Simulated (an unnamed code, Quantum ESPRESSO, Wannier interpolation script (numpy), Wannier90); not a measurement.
# Berry curvature and Hall response of Co3Sn2S2, part 2 of 3

Aim: the intrinsic anomalous Hall and Nernst conductivities of Co3Sn2S2, and how far they are converged.

Quantum ESPRESSO and Wannier90; PBE, plane waves, spinors with spin–orbit coupling; Wannier interpolation.

So far. Step 2 (SCF on spinors): The largest moment ends at 0.34 μB, far under the largest typed one.

## 7. Check of the interpolation

Level of this step: PBE plane-wave DFT on spinors with spin-orbit coupling, PseudoDojo norm-conserving fully relativistic potentials; Wannier interpolation (Wannier90).

Before any sum the model is held against the path.

Input file w.win:

```
(the same file with)
geninterp = true
```

Started as:

```bash
$ OMP_NUM_THREADS=1 postw90.x w > geninterp.out
```

What it wrote:

```text
[excerpt: banners, tables of k-points and intermediate centres left out]
                                    SYSTEM
                                    ------
                              Lattice Vectors (Ang)
                    a_1     2.678695   1.546545   4.375800
                    a_2    -2.678695   1.546545   4.375800
                    a_3     0.000000  -3.093091   4.375800
                   Unit Cell Volume:     108.76637  (Ang^3)
                        Reciprocal-Space Vectors (Ang^-1)
                    b_1     1.172807   0.677121   0.478631
                    b_2    -1.172807   0.677121   0.478631
                    b_3     0.000000  -1.354241   0.478631
 *----------------------------------------------------------------------------*
 |   Site       Fractional Coordinate          Cartesian Coordinate (Ang)     |
 +----------------------------------------------------------------------------+
 | co   1  -0.00000  -0.00000   0.50000   |    0.00000  -1.54655   2.18790    |
 | co   2   0.50000  -0.00000  -0.00000   |    1.33935   0.77327   2.18790    |
 | co   3  -0.00000   0.50000  -0.00000   |   -1.33935   0.77327   2.18790    |
 | sn   1   0.50000   0.50000   0.50000   |    0.00000   0.00000   6.56370    |
 | sn   2   0.00000   0.00000   0.00000   |    0.00000   0.00000   0.00000    |
 | s    1   0.28300   0.28300   0.28300   |    0.00000  -0.00000   3.71505    |
 | s    2   0.71700   0.71700   0.71700   |    0.00000  -0.00000   9.41235    |
 *----------------------------------------------------------------------------*
 *-------------------------------- POSTW90 -----------------------------------*
 |  Number of Wannier Functions               :                86             |
 |  Number of electrons per state             :                 1             |
[... cut ...]
 *----------------------------------------------------------------------------*
 *----------------------------------------------------------------------------*
 *------------------------Generic Band Interpolation--------------------------*
 |  Compute Properties at given k-points      :                 T             |
 |  Calculate band gradients                  :                 F             |
 |  Write data into a single file             :                 T             |
 *----------------------------------------------------------------------------*
 *---------------------------------- K-MESH ----------------------------------*
 +----------------------------------------------------------------------------+
 |                    Distance to Nearest-Neighbour Shells                    |
 |                    ------------------------------------                    |
 |          Shell             Distance (Ang^-1)          Multiplicity         |
 |          -----             -----------------          ------------         |
 +----------------------------------------------------------------------------+
 | The b-vectors are chosen automatically                                     |
 | The following shells are used:                       1,  2                 |
 +----------------------------------------------------------------------------+
 |                        Shell   # Nearest-Neighbours                        |
 |                        -----   --------------------                        |
 |                          1               2                                 |
 |                          2               6                                 |
 +----------------------------------------------------------------------------+
 | Completeness relation is fully satisfied [Eq. (B1), PRB 56, 12847 (1997)]  |
 +----------------------------------------------------------------------------+
 |                  b_k Vectors (Ang^-1) and Weights (Ang^2)                  |
 |                  ----------------------------------------                  |
 |            No.         b_k(x)      b_k(y)      b_k(z)        w_b           |
 |            ---        --------------------------------     --------        |
 +----------------------------------------------------------------------------+
 |                           b_k Directions (Ang^-1)                          |
 |                           -----------------------                          |
 |            No.           x           y           z                         |
 |            ---        --------------------------------                     |
 +----------------------------------------------------------------------------+
 Reading restart information from file w.chk :
 written on   at 22:04:13 ... done
 *---------------------------------------------------------------------------*
 |                      Generic Band Interpolation routines                  |
 *---------------------------------------------------------------------------*
 |                                All done.                                  |
 *---------------------------------------------------------------------------*
 *===========================================================================*
 *===========================================================================*
 All done: postw90 exiting
[key lines of the parts left out:]
|  Fermi energy (eV)                         :             0.000             |
```

Wannier model against the run's bands. The electronic bands at the labelled points (eV, zero at the Fermi level; # counts the bands kept):

| point | #36 | #37 | #38 | #39 | #40 | #41 | #42 | #43 |
| --- | --- | --- | --- | --- | --- | --- | --- | --- |
| Γ | -0.73 | -0.68 | -0.66 | -0.37 | -0.04 | -0.02 | 0.13 | 0.28 |
| halfway | -0.74 | -0.70 | -0.68 | -0.37 | 0.26 | 0.31 | 0.34 | 0.48 |
| T | -0.47 | -0.36 | -0.26 | -0.22 | 0.11 | 0.16 | 0.29 | 0.59 |
| halfway | -0.65 | -0.45 | -0.40 | -0.06 | 0.20 | 0.42 | 0.64 | 0.83 |
| H2 | -0.73 | -0.69 | -0.47 | -0.10 | 0.03 | 0.29 | 0.42 | 1.67 |
| halfway | -0.69 | -0.52 | -0.49 | -0.36 | 0.09 | 0.28 | 0.52 | 1.58 |
| H0 | -0.73 | -0.69 | -0.47 | -0.10 | 0.03 | 0.28 | 0.42 | 1.66 |
| halfway | -0.58 | -0.55 | -0.29 | -0.21 | 0.01 | 0.15 | 0.28 | 1.26 |
| L | -0.68 | -0.42 | -0.26 | 0.05 | 0.13 | 0.24 | 0.42 | 0.61 |
| halfway | -0.75 | -0.61 | -0.58 | -0.11 | -0.06 | 0.23 | 0.27 | 0.46 |
| Γ | -0.73 | -0.68 | -0.66 | -0.37 | -0.04 | -0.02 | 0.13 | 0.28 |

The same for DFT:

```
point    #36    #37    #38    #39    #40    #41   #42   #43
    Γ  -0.73  -0.68  -0.66  -0.37  -0.04  -0.02  0.13  0.28
    T  -0.49  -0.36  -0.28  -0.24   0.14   0.20  0.29  0.63
   H2  -0.72  -0.68  -0.47  -0.10   0.07   0.28  0.46  1.55
   H0  -0.72  -0.68  -0.47  -0.10   0.07   0.28  0.46  1.55
    L  -0.68  -0.44  -0.29   0.01   0.14   0.22  0.42  0.61
    Γ  -0.73  -0.68  -0.66  -0.37  -0.04  -0.02  0.13  0.28
```

Numbers from this step:

```yaml
miss_along_the_path_near_the_fermi_energy_r_m_s: 0.016 eV
miss_along_the_path_near_the_fermi_energy_largest: 0.1936 eV
```

## 8. Hall conductivity by postw90

postw90 sums the same curvature point by point at zero temperature, here on a coarse mesh as a check of size and sign.

Input file w.win:

```
(the same file with)
berry = true
berry_task = ahc
berry_kmesh = 21 21 21
fermi_energy_min = 13.4122
fermi_energy_max = 15.4122
fermi_energy_step = 0.1
```

Started as:

```bash
$ OMP_NUM_THREADS=1 mpirun -n 16 postw90.x w > ahc.out
```

What it wrote:

```text
[excerpt: banners, tables of k-points and intermediate centres left out]
                                    SYSTEM
                                    ------
                              Lattice Vectors (Ang)
                    a_1     2.678695   1.546545   4.375800
                    a_2    -2.678695   1.546545   4.375800
                    a_3     0.000000  -3.093091   4.375800
                   Unit Cell Volume:     108.76637  (Ang^3)
                        Reciprocal-Space Vectors (Ang^-1)
                    b_1     1.172807   0.677121   0.478631
                    b_2    -1.172807   0.677121   0.478631
                    b_3     0.000000  -1.354241   0.478631
 *----------------------------------------------------------------------------*
 |   Site       Fractional Coordinate          Cartesian Coordinate (Ang)     |
 +----------------------------------------------------------------------------+
 | co   1  -0.00000  -0.00000   0.50000   |    0.00000  -1.54655   2.18790    |
 | co   2   0.50000  -0.00000  -0.00000   |    1.33935   0.77327   2.18790    |
 | co   3  -0.00000   0.50000  -0.00000   |   -1.33935   0.77327   2.18790    |
 | sn   1   0.50000   0.50000   0.50000   |    0.00000   0.00000   6.56370    |
 | sn   2   0.00000   0.00000   0.00000   |    0.00000   0.00000   0.00000    |
 | s    1   0.28300   0.28300   0.28300   |    0.00000  -0.00000   3.71505    |
 | s    2   0.71700   0.71700   0.71700   |    0.00000  -0.00000   9.41235    |
 *----------------------------------------------------------------------------*
 *-------------------------------- POSTW90 -----------------------------------*
 |  Number of Wannier Functions               :                86             |
 |  Number of electrons per state             :                 1             |
[... cut ...]
 ==========    -0.0000   -13.6445 -1135.7244
 Fermi energy (ev):   14.4122
  Points triggering refinement:  146( 1.58%)
 AHC (S/cm)       x          y          z
 ==========    -0.0000   -16.3175  -924.3671
 Fermi energy (ev):   14.5122
  Points triggering refinement:   70( 0.76%)
 AHC (S/cm)       x          y          z
 ==========    -0.0000    38.8179  -610.0784
 Fermi energy (ev):   14.6122
  Points triggering refinement:   46( 0.50%)
 AHC (S/cm)       x          y          z
 ==========    -0.0000   -16.9182  -194.5493
 Fermi energy (ev):   14.7122
  Points triggering refinement:  230( 2.48%)
 AHC (S/cm)       x          y          z
 ==========    -0.0000   -32.3603   226.7088
 Fermi energy (ev):   14.8122
  Points triggering refinement:  146( 1.58%)
 AHC (S/cm)       x          y          z
 ==========    -0.0000     9.9280   104.2024
 Fermi energy (ev):   14.9122
  Points triggering refinement:   70( 0.76%)
 AHC (S/cm)       x          y          z
 ==========     0.0000     5.2829   187.1903
 Fermi energy (ev):   15.0122
  Points triggering refinement:   56( 0.60%)
 AHC (S/cm)       x          y          z
 ==========    -0.0000   -10.2134   481.5058
 Fermi energy (ev):   15.1122
  Points triggering refinement:  148( 1.60%)
 AHC (S/cm)       x          y          z
 ==========    -0.0000    22.3640   147.1658
 Fermi energy (ev):   15.2122
  Points triggering refinement:   32( 0.35%)
 AHC (S/cm)       x          y          z
 ==========     0.0000    55.3891   163.1233
 Fermi energy (ev):   15.3122
  Points triggering refinement:   36( 0.39%)
 AHC (S/cm)       x          y          z
 ==========     0.0000  -110.4773    16.3521
 Fermi energy (ev):   15.4122
  Points triggering refinement:   48( 0.52%)
 AHC (S/cm)       x          y          z
 ==========     0.0000    53.9057    87.8519
 *===========================================================================*
 *===========================================================================*
 All done: postw90 exiting
```

T = 0 K, mesh [21, 21, 21]. Table of anomalous Hall conductivity by shift of the Fermi energy, zero at the Fermi energy typed for the model:

```csv
shift of the Fermi energy (eV),zx (S/cm),xy (S/cm)
-1.000,33.9,-32.9
-0.900,21.2,70.7
-0.800,22.5,-720
-0.700,13.1,-47.4
-0.600,4.6,-1667
-0.500,-1.7,613
-0.400,0.3,132
-0.300,-0.1,-188
-0.200,-0.8,-304
-0.100,-13.6,-1136
0.000,-16.3,-924
0.100,38.8,-610
0.200,-16.9,-194
0.300,-32.4,227
0.400,9.9,104
0.500,5.3,187
0.600,-10.2,482
0.700,22.4,147
0.800,55.4,163
0.900,-110,16.4
1.000,53.9,87.9
```

The scan is centred on the Fermi energy typed for the model. At zero temperature and on this coarse mesh it is a rough check: at zero shift it gives (0, -16, -924) S/cm, and the dense sum at 300 K, made further on, gives (0, 0, -969).

(Continued in part 3 of 3.)

[Logs and program files are shortened in this print: banners, set-up blocks, solver, clock and traceback lines can be left out without a mark of their own.]

[Logs are printed without paths, hosts, clocks, repeated set-up lines and the standing remarks that a program may print on its own settings, such as how far it seeks lower states.]

[Hosts, paths, dates, database ids (printed as entryN), source tags and the programs' standing remarks are cut or masked in the printed files.]

[Where a cell is said to come from a database of computed structures, the database is the Materials Project.]

[Lattice constants of own cells that a recipe calls measured were typed without a cited source.]

[This study's Quantum ESPRESSO runs used version 7.5.]
